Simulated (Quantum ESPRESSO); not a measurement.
# Optical response of SnS2 (Berndtite-2T)

Aim: the dielectric function of SnS2 (Berndtite-2T), and the optical constants that follow from it. The cell comes from an older database entry, whose edges can differ from later determinations, mostly by under a per cent.

Main program and level: Quantum ESPRESSO 7.5; DFT, PBE, plane waves with norm-conserving potentials (PseudoDojo), scalar-relativistic, independent-particle optical response without local fields and without the non-local commutator.

The database entry behind the starting cell differs from later determinations by our own check (c about 0.5 % short), so it need not match the best structure at ambient conditions.

### 1. Set-up

The structure is trigonal, space group P-3m1 (No. 164). The conventional cell has a = 3.639 Å, b = 3.639 Å, c = 5.868 Å, α = 90.00°, β = 90.00°, γ = 120.00°. Nearest to Sn lie 6 S at 2.56 Å. Nearest to S lie 3 Sn at 2.56 Å. Farther neighbours and most contacts between anions are not listed.

### 2. Ground state

The self-consistent density comes first; it also tells whether there is a gap, which decides the occupations and the need for a Drude term.

This step: DFT, PBE, plane waves with norm-conserving potentials (PseudoDojo), scalar-relativistic, ground state (Quantum ESPRESSO 7.5).

scf.in reads:

```
&control
  calculation = 'scf'
  prefix = 'x'
  outdir = './tmp'
  pseudo_dir = './'
  verbosity = 'high'
/
&system
  ibrav = 0
  nat = 3
  ntyp = 2
  ecutwfc = 70
  occupations = 'smearing'
  smearing = 'fd'
  degauss = 0.003675
  nbnd = 17
/
&electrons
  conv_thr = 1e-09
  electron_maxstep = 100
/
ATOMIC_SPECIES
  Sn 1.0 Sn.upf
  S 1.0 S.upf
CELL_PARAMETERS angstrom
  3.639000000016 0.000000000000 0.000000000000
  -1.819500000008 3.151466444386 0.000000000000
  0.000000000000 0.000000000000 5.868000000000
ATOMIC_POSITIONS crystal
  Sn 0.000000000000 0.000000000000 0.000000000000
  S 0.666666666667 0.333333333333 0.750000000000
  S 0.333333333333 0.666666666667 0.250000000000
K_POINTS automatic
  7 7 4 0 0 0
```

Launch:

```
$ mpirun -n 4 pw.x -nk 4 -in scf.in
```

What it wrote:

```text
for quantum simulation of materials; please cite

     using ibrav=0 with symmetry is DISCOURAGED, use correct ibrav instead

     G-vector sticks info
     --------------------
     sticks:   dense  smooth     PW     G-vecs:    dense   smooth      PW
     Sum         913     913    253                35915    35915    5563

     Using Slab Decomposition

     bravais-lattice index     =            0
     lattice parameter (alat)  =       6.8767  a.u.
     unit-cell volume          =     454.1313 (a.u.)^3
     number of atoms/cell      =            3
     number of atomic types    =            2
     number of electrons       =        26.00
     number of Kohn-Sham states=           17
     kinetic-energy cutoff     =      70.0000  Ry
     charge density cutoff     =     280.0000  Ry
     scf convergence threshold =      1.0E-09
     mixing beta               =       0.7000
     number of iterations used =            8  plain     mixing
     Exchange-correlation= PBE
                           (   1   4   3   4   0   0   0)

     celldm(1)=   6.876713  celldm(2)=   0.000000  celldm(3)=   0.000000
     celldm(4)=   0.000000  celldm(5)=   0.000000  celldm(6)=   0.000000

     crystal axes: (cart. coord. in units of alat)
               a(1) = (   1.000000   0.000000   0.000000 )
               a(2) = (  -0.500000   0.866025   0.000000 )
               a(3) = (   0.000000   0.000000   1.612531 )

     reciprocal axes: (cart. coord. in units 2 pi/alat)
               b(1) = (  1.000000  0.577350 -0.000000 )
               b(2) = (  0.000000  1.154701  0.000000 )
               b(3) = (  0.000000 -0.000000  0.620143 )

     ./Sn.upf
     Pseudo is Norm-conserving + core correction, Zval = 14.0
     Generated using ONCVPSP code by D. R. Hamann
     Using radial grid of 1628 points,  6 beta functions with:
                l(1) =   0
                l(2) =   0
                l(3) =   1
                l(4) =   1
                l(5) =   2
                l(6) =   2

     ./S.upf
     Pseudo is Norm-conserving + core correction, Zval =  6.0
     Generated using ONCVPSP code by D. R. Hamann
     Using radial grid of 1146 points,  6 beta functions with:
                l(1) =   0
                l(2) =   0
                l(3) =   1
                l(4) =   1
                l(5) =   2
                l(6) =   2

     atomic species   valence    mass     pseudopotential
     Sn               14.00     1.00000     Sn( 1.00)
     S                 6.00     1.00000     S ( 1.00)

     12 Sym. Ops., with inversion, found

                                    s                        frac. trans.

     [... symmetry matrices left out ...]
   Cartesian axes

     site n.     atom                  positions (alat units)
         1        Sn     tau(   1) = (   0.0000000   0.0000000   0.0000000  )
         2        S      tau(   2) = (   0.5000000   0.2886751   1.2093982  )
         3        S      tau(   3) = (  -0.0000000   0.5773503   0.4031327  )

   Crystallographic axes

     site n.     atom                  positions (cryst. coord.)
         1        Sn     tau(   1) = (  0.0000000  0.0000000  0.0000000  )
         2        S      tau(   2) = (  0.6666667  0.3333333  0.7500000  )
         3        S      tau(   3) = (  0.3333333  0.6666667  0.2500000  )

     number of k points=    28  Fermi-Dirac smearing, width (Ry)=  0.0037
                       cart. coord. in units 2pi/alat
        k(    1) = (   0.0000000   0.0000000   0.0000000), wk =   0.0102041
        k(    2) = (   0.0000000   0.0000000   0.1550358), wk =   0.0204082
        k(    3) = (   0.0000000   0.0000000  -0.3100716), wk =   0.0102041
        k(    4) = (   0.0000000   0.1649572   0.0000000), wk =   0.0612245
        k(    5) = (   0.0000000   0.1649572   0.1550358), wk =   0.0612245
        k(    6) = (   0.0000000   0.1649572  -0.3100716), wk =   0.0612245
        k(    7) = (   0.0000000   0.3299144   0.0000000), wk =   0.0612245
        k(    8) = (   0.0000000   0.3299144   0.1550358), wk =   0.0612245
        k(    9) = (   0.0000000   0.3299144  -0.3100716), wk =   0.0612245
        k(   10) = (   0.0000000   0.4948717   0.0000000), wk =   0.0612245
        k(   11) = (   0.0000000   0.4948717   0.1550358), wk =   0.0612245
        k(   12) = (   0.0000000   0.4948717  -0.3100716), wk =   0.0612245
        k(   13) = (   0.1428571   0.2474358   0.0000000), wk =   0.0612245
        k(   14) = (   0.1428571   0.2474358   0.1550358), wk =   0.1224490
        k(   15) = (   0.1428571   0.2474358  -0.3100716), wk =   0.0612245
        k(   16) = (   0.1428571   0.4123930   0.0000000), wk =   0.1224490
[...]
cryst. coord.
[...]
k(   21) = (   0.1428571   0.4285714  -0.5000000), wk =   0.0612245
        k(   22) = (   0.2857143   0.2857143   0.0000000), wk =   0.0612245
        k(   23) = (   0.2857143   0.2857143   0.2500000), wk =   0.1224490
        k(   24) = (   0.2857143   0.2857143  -0.5000000), wk =   0.0612245
        k(   25) = (   0.0000000   0.1428571  -0.2500000), wk =   0.0612245
        k(   26) = (   0.0000000   0.2857143  -0.2500000), wk =   0.0612245
        k(   27) = (   0.0000000   0.4285714  -0.2500000), wk =   0.0612245
        k(   28) = (  -0.1428571   0.4285714  -0.2500000), wk =   0.1224490

     Dense  grid:    35915 G-vectors     FFT dimensions: (  40,  40,  60)

     Initial potential from superposition of free atoms

     starting charge      25.9984, renormalised to      26.0000
     Starting wfcs are   17 randomized atomic wfcs

     Self-consistent Calculation

     iteration #  1     ecut=    70.00 Ry     beta= 0.70
     Davidson diagonalization with overlap

            62 MiB given to the printing process from OS
            33 MiB allocation reported by mallinfo(arena+hblkhd)
------------------
     ethr =  1.00E-02,  avg # of iterations =  4.1

     Threshold (ethr) on eigenvalues was too large:
     Diagonalizing with lowered threshold

     Davidson diagonalization with overlap

            68 MiB given to the printing process from OS
            37 MiB allocation reported by mallinfo(arena+hblkhd)
------------------
     ethr =  5.18E-04,  avg # of iterations =  1.5

     total energy              =    -201.78960667 Ry
     estimated scf accuracy    <       0.13138116 Ry

     iteration #  2     ecut=    70.00 Ry     beta= 0.70
     Davidson diagonalization with overlap

            77 MiB given to the printing process from OS
            47 MiB allocation reported by mallinfo(arena+hblkhd)
------------------
     ethr =  5.05E-04,  avg # of iterations =  2.4

     total energy              =    -201.81371375 Ry
     estimated scf accuracy    <       0.09299188 Ry

     iteration #  3     ecut=    70.00 Ry     beta= 0.70
     Davidson diagonalization with overlap

            78 MiB given to the printing process from OS
            48 MiB allocation reported by mallinfo(arena+hblkhd)
------------------
     ethr =  3.58E-04,  avg # of iterations =  2.0

     total energy              =    -201.83612775 Ry
     estimated scf accuracy    <       0.00603408 Ry

     iteration #  4     ecut=    70.00 Ry     beta= 0.70
     Davidson diagonalization with overlap

            79 MiB given to the printing process from OS
            49 MiB allocation reported by mallinfo(arena+hblkhd)
------------------
     ethr =  2.32E-05,  avg # of iterations =  4.6

     total energy              =    -201.83738474 Ry
     estimated scf accuracy    <       0.00015235 Ry

     iteration #  5     ecut=    70.00 Ry     beta= 0.70
     Davidson diagonalization with overlap

            81 MiB given to the printing process from OS
            51 MiB allocation reported by mallinfo(arena+hblkhd)
------------------
     ethr =  5.86E-07,  avg # of iterations =  3.5

     total energy              =    -201.83739924 Ry
     estimated scf accuracy    <       0.00000942 Ry

     iteration #  6     ecut=    70.00 Ry     beta= 0.70
     Davidson diagonalization with overlap

            82 MiB given to the printing process from OS
            52 MiB allocation reported by mallinfo(arena+hblkhd)
------------------
     ethr =  3.62E-08,  avg # of iterations =  2.2

     total energy              =    -201.83740211 Ry
     estimated scf accuracy    <       0.00000018 Ry

     iteration #  7     ecut=    70.00 Ry     beta= 0.70
     Davidson diagonalization with overlap

            83 MiB given to the printing process from OS
            53 MiB allocation reported by mallinfo(arena+hblkhd)
------------------
     ethr =  6.77E-10,  avg # of iterations =  4.4

     total energy              =    -201.83740220 Ry
     estimated scf accuracy    <       0.00000008 Ry

     iteration #  8     ecut=    70.00 Ry     beta= 0.70
     Davidson diagonalization with overlap

            84 MiB given to the printing process from OS
            54 MiB allocation reported by mallinfo(arena+hblkhd)
------------------
     ethr =  3.10E-10,  avg # of iterations =  2.1

     total energy              =    -201.83740222 Ry
     estimated scf accuracy    <          1.2E-09 Ry

     iteration #  9     ecut=    70.00 Ry     beta= 0.70
     Davidson diagonalization with overlap

            85 MiB given to the printing process from OS
            55 MiB allocation reported by mallinfo(arena+hblkhd)
------------------
     ethr =  4.43E-12,  avg # of iterations =  4.0

     End of self-consistent calculation

          k = 0.0000 0.0000 0.0000 (  4475 PWs)   bands (ev):

   -14.1957 -14.1957 -14.1509 -14.1233 -14.1233  -7.0865  -4.9942   1.1253
     6.1501   6.1501   6.4143   6.4143   6.8078   8.7606  10.4634  12.2325
    12.2325

     occupation numbers
     1.0000   1.0000   1.0000   1.0000   1.0000   1.0000   1.0000   1.0000
     1.0000   1.0000   1.0000   1.0000   1.0000   0.0000   0.0000   0.0000
     0.0000

          k = 0.0000 0.0000 0.1550 (  4458 PWs)   bands (ev):

   -14.1957 -14.1957 -14.1508 -14.1233 -14.1233  -7.0067  -5.1784   1.5961
     5.7962   6.0981   6.0981   6.4915   6.4915   9.4521  10.5064  12.0962
    12.0962

     occupation numbers
     1.0000   1.0000   1.0000   1.0000   1.0000   1.0000   1.0000   1.0000
     1.0000   1.0000   1.0000   1.0000   1.0000   0.0000   0.0000   0.0000
     0.0000

          k = 0.0000 0.0000-0.3101 (  4458 PWs)   bands (ev):

   -14.1957 -14.1957 -14.1507 -14.1233 -14.1233  -6.9126  -5.3696   2.2255
     4.8557   6.0615   6.0615   6.5538   6.5538   9.9177  10.5411  11.9687
    11.9687

     occupation numbers
     1.0000   1.0000   1.0000   1.0000   1.0000   1.0000   1.0000   1.0000
     1.0000   1.0000   1.0000   1.0000   1.0000   0.0000   0.0000   0.0000
     0.0000

     [... further k points left out ...]

     the Fermi energy is     7.5278 ev

!    total energy              =    -201.83740222 Ry
     estimated scf accuracy    <          5.3E-10 Ry
     smearing contrib. (-TS)   =      -0.00000000 Ry
     internal energy E=F+TS    =    -201.83740221 Ry

     The total energy is F=E-TS. E is the sum of the following terms:
     one-electron contribution =     -83.86595766 Ry
     hartree contribution      =      56.51413106 Ry
     xc contribution           =     -56.91288823 Ry
     ewald contribution        =    -117.57268739 Ry

     convergence has been achieved in   9 iterations

     XML data file, charge density, pseudopotentials, collected wavefunctions

                                        0.00s GPU  (     269 calls)

=------------------------------------------------------------------------------=
   JOB DONE.
=------------------------------------------------------------------------------=
```

Elapsed: 9.9 s, on 4 MPI ranks of Arm Neoverse V1, shared host; peak memory 0.08 GiB.

This step gave:

| Property | Result |
| --- | --- |
| total energy | -201.8 Ry |
| gap on the k-mesh | 1.438 eV |
| direct gap on the mesh | 1.925 eV |

There is a gap, 1.44 eV on this mesh (points off the mesh can give less), so no carriers' term is needed.

(Part 1 of 3 ends here.)

[Machine, clock, banner and «Message from routine» lines are left out of the logs.]

[Logs are printed without paths, hosts, clocks, repeated set-up lines and the standing remarks that a program may print on its own settings, such as how far it seeks lower states.]

[Hosts, paths, dates, database ids (printed as entryN), source tags and the programs' standing remarks are cut or masked in the printed files.]
